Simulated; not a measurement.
# Charge state −2 of O_i (void) in ZnS (F-43m), part 2 of 2

Aim: the structure, spin and electronic states of O_i (void) in ZnS (F-43m) with charge −2. The model is a cell of 54 host atoms with 1 O put in.

Plane-wave PAW DFT, r2SCAN; relaxation and single points of a defect supercell at fixed charge in a uniform background.

So far: The starting structure; Geometry, r2SCAN.

**3. Single point on the relaxed structure**

Level of this step: plane-wave PAW DFT, r2SCAN; single point of a charged defect supercell on the structure relaxed with r2SCAN; PAW set soft_1.

The relaxed structure is kept and the sampling changed to a 2×2×2 shifted mesh. This run also reports how far each state near the gap is spread.

The sampling is now a 2×2×2 shifted mesh.

qm2.point/input.yaml reads:

```yaml
crystal:
  checkpoint: "../qm2.relax.run"
  host: checkpoint
total_charge: -2
basis:
  ecutwfc: 500
  xc_grid: 2
hamiltonian:
  xc: r2scan
  pseudopotentials: { kind: paw, paw: { folder: soft_1 } }
kpoints:
  mp_grid: { grid: [2, 2, 2], shift: [0.5, 0.5, 0.5] }
scf:
  occupations: { method: fermi_dirac, width: 0.01 }
  max_iter: 60
output:
  forces: true
  eigenvalues: true
  charged_corrections:
    epsilon: 6.09
    static_epsilon: 9.21
    defect_position: [0.083333, 0.75, 0.75]
  eigenstates: { localisation: true }
  populations: true
checkpoint:
  read: "../qm2.relax.run"
  write: "../qm2.point.run"
  compress: false
  write_wavefunctions: false
  write_every: 100000
```

The run is started by

```bash
> dft run input.yaml --threads 4 --pin off --max-ram 15073MiB --backend cpu --events-out ev --progress --plain --runs-dir out
```

Numbers of over 12 decimals in the logs are rounded to 6 here.

What it wrote:

```text
[...]
crystal.checkpoint: the structure is that of <dir>, a `relax` run, at its step 7: its result, under r2scan at a charge of -2 e; 55 atoms read, 0 with a starting moment; crystal.structure_sha256 for this input is
[...]
Crystal: 55 atoms, lattice volume = 1057.178 Å³
Basis set: ecut = 500 eV, 26813 PW (Γ), exchange–correlation on 180×180×180 points (8 copies of the dense FFT grid, shifted against one another)
Bands: 302, of which v1, the nominal top of the filled ones, is band 247 counted from 1 (246 counted from 0)
Symmetry: 1 space group operations
[...]
k-points: 4 of 8 (time reversal used)
[...]
Stability of the state it starts from, as read at its close in the unpolarized treatment: not read negative (Ritz values of 1 − χ₀K, real part plus size of imaginary part, from 1.1 to 1.8, by its mixing steps under no symmetry)
[...]
SCF iter   8: F=-114854.764916 eV  HF=-114854.764916 eV  |F-HF|=2.65e-8  |Δ(HF+E_count)|=   1.55e-7  Δρ=2.40e-6  dr2=4.49e-8  dr2_τ=6.93e-10  ethr=2.02e-11  ⟨swp⟩=16.8  Hψ=7616  notcnv=0
SCF 1 converged in 8 iterations: F = -114854.764916 eV  dr2 = 4.49e-8
[...]
SCF converged after 8 iterations
Free energy (F): -114854.764916 eV
[...]
Internal energy: -114854.764916 eV  (E = F + TS)
E sigma→0 (E₀):  -114854.764916 eV
Fermi energy:    7.474163 eV
[...]
--- Forces (eV/Å), atoms counted from 1 ---
  atom   1  Zn     0.03576283     0.02498051     0.02016625
  atom   2  S     -0.03049748    -0.02204487    -0.01878241
  [... 2 atoms left out ...]
  atom   5  Zn     0.01292873     0.04898197     0.00445288
  [... 6 atoms left out ...]
  atom  12  S     -0.00378584    -0.03274103     0.00357903
  atom  13  Zn     0.01150104     0.00721988     0.04595293
  [... 2 atoms left out ...]
  atom  16  S     -0.00172407    -0.00005818    -0.02872240
  atom  17  Zn     0.04097205     0.03801670     0.03445692
  [... 17 atoms left out ...]
  atom  35  Zn     0.04873277     0.01211452     0.00854607
  [... 12 atoms left out ...]
  atom  48  S     -0.02366071    -0.02388390     0.00373379
  [... 3 atoms left out ...]
  atom  52  S     -0.02380171    -0.00138017    -0.02222301
  [... 1 atom left out ...]
  atom  54  S     -0.03545670    -0.00135550     0.00311526
  atom  55  O      0.00188094     0.00063371    -0.00247316
  max |Σ_I F_I| component: 2.86e-4 eV/Å
--- Charged-cell corrections in eV (Makov–Payne, q = -2.000 e, ε = 6.090 of the electrons, 9.210 with the ions) ---
[...]
E_corr1          = +1.340772  (monopole, q²α_M/2εL)
  F Makov-Payne    = n/a  (the rows are of the electrons' constant alone; dft place-levels tells what screens the charge)
[...]
--- Band table (eV) ---
[...]
[... further k-points left out ...]
--- Löwdin populations: 55 sites ---
  site symbol       q [e]
     0     Zn     10.6748
     1      S      7.1533
  [... 2 atoms left out ...]
     4     Zn     10.6395
  [... 6 atoms left out ...]
    11      S      7.1620
    12     Zn     10.6395
  [... 2 atoms left out ...]
    15      S      7.1621
    16     Zn     10.6394
  [... 17 atoms left out ...]
    34     Zn     10.6395
  [... 12 atoms left out ...]
    47      S      7.1643
  [... 3 atoms left out ...]
    51      S      7.1645
  [... 1 atom left out ...]
    53      S      7.1618
    54      O      7.3729
  spilling = 0.010786 (of n_electrons = 494.000000)
```

Wall time 2.8 min (4 threads of Arm Neoverse V2, shared host); peak memory 7.2 GiB.

Under r2SCAN at a 2×2×2 shifted mesh the largest force component on this structure is 0.08 eV/Å.

States next to the filling edge at the first k-point, on the run's own zero (eigenstates.tsv). The participation number counts the atoms that a state is spread over, of 55; bands count from 0.

| spin | band | energy (eV) | occupation | participation | largest share on | share |
| --- | --- | --- | --- | --- | --- | --- |
| both | 241 | 5.202 | 2.00 | 36.2 | S48 | 0.07 |
| both | 242 | 5.639 | 2.00 | 31.7 | S28 | 0.08 |
| both | 243 | 5.642 | 2.00 | 31.4 | S44 | 0.08 |
| both | 244 | 5.882 | 2.00 | 6.4 | O55 | 0.36 |
| both | 245 | 6.096 | 2.00 | 7.3 | O55 | 0.33 |
| both | 246 | 6.096 | 2.00 | 7.3 | O55 | 0.33 |
| both | 247 | 8.800 | 0.00 | 49.9 | Zn27 | 0.03 |
| both | 248 | 9.491 | 0.00 | 43.4 | Zn45 | 0.04 |
| both | 249 | 9.693 | 0.00 | 37.1 | Zn47 | 0.06 |
| both | 250 | 9.791 | 0.00 | 40.1 | Zn43 | 0.04 |
| both | 251 | 9.792 | 0.00 | 40.0 | Zn27 | 0.04 |

Under r2SCAN at the first k-point of a 2×2×2 shifted mesh, the highest filled state is spread over 7 of 55 atoms, and the lowest empty one, 2.70 eV above it, is spread over 50 of 55 atoms.

Valence electrons by atom (Löwdin), nearest atoms first, with the excess over far atoms of the same element, which can also hold differences between inequivalent host sites (the log counts sites from 0):

| atom | distance from the centre (Å) | electrons | excess |
| --- | --- | --- | --- |
| O55 | 0.02 | 7.373 | - |
| Zn13 | 1.98 | 10.640 | -0.047 |
| Zn5 | 1.98 | 10.640 | -0.047 |
| Zn35 | 1.98 | 10.639 | -0.047 |
| Zn17 | 2.00 | 10.639 | -0.047 |
| S54 | 2.88 | 7.162 | 0.009 |
| S12 | 2.88 | 7.162 | 0.009 |
| S16 | 2.88 | 7.162 | 0.010 |

From the caveats of place-levels on the r2SCAN run of this state at a 2×2×2 shifted mesh, each cut to its opening words:

- charge −2: it parts from the run at its places by a charge that spreads by about 2.2 Å along one vector (1.6 Å or more is wide), by its potential at epsilon 6.09, taken [...]
- charge −2: its alignment with the host at atomic sites is doubtful: the mean over the far sites moves by +0.1425 eV from their farther parts to their nearer, more than [...]

**4. What came out**

```json
{
 "charge": "−2",
 "total moment": "none, the run has no spin polarisation",
 "energy gained in the first finished relaxation of this state as set up": "3.06 eV, from the start as set up",
 "largest displacement from the places given at the start": "0.36 Å",
 "neighbours of O55": "Zn 1.98, Zn 1.98, Zn 1.98, Zn 1.98, S 2.88, S 2.88, S 2.88, S 2.89, S 2.89, S 2.89 Å",
 "highest filled state at the first k-point": "spread over 7 of 55 atoms",
 "lowest empty state at the first k-point": "2.70 eV above it, spread over 50 of 55 atoms"
}
```

In words: At charge −2 the cell relaxes by 3.06 eV from its start (a figure that depends in part on that start) in its first finished relaxation; after the last one (r2SCAN) atoms stand up to 0.36 Å from the places given at the start; at the first k-point the highest filled state is spread over 7 of 55 atoms and the lowest empty one lies 2.70 eV above it. place-levels (r2SCAN) holds charge −2 at 0 μB, and puts (−1/−2) at 1.12 eV above the valence top, with a gap of 2.70 eV. The energy fell by 3.060 eV from the randomly displaced start; against the sites as typed, Zn13 ends farthest off, by 0.36 Å, once the mean shift is taken out. Against a neutral run at the same places, place-levels reads the difference in charge as wide (2.18 Å where it is widest against the cell, wide from 1.62 Å); the carrier so read can be that of either run. Limits: r2SCAN makes the gap too small and tends to spread out bound carriers.

[Logs are printed without paths, hosts, clocks, repeated set-up lines and the standing remarks that a program may print on its own settings, such as how far it seeks lower states.]

[Hosts, paths, dates, database ids (printed as entryN), source tags and the programs' standing remarks are cut or masked in the printed files.]

[A defect's name tells the site on which it was built; relaxed atoms can leave that site.]

[For some hosts the program warned that the k-mesh of the response run may be too coarse for force constants and the static dielectric constant; such warnings are not shown here.]
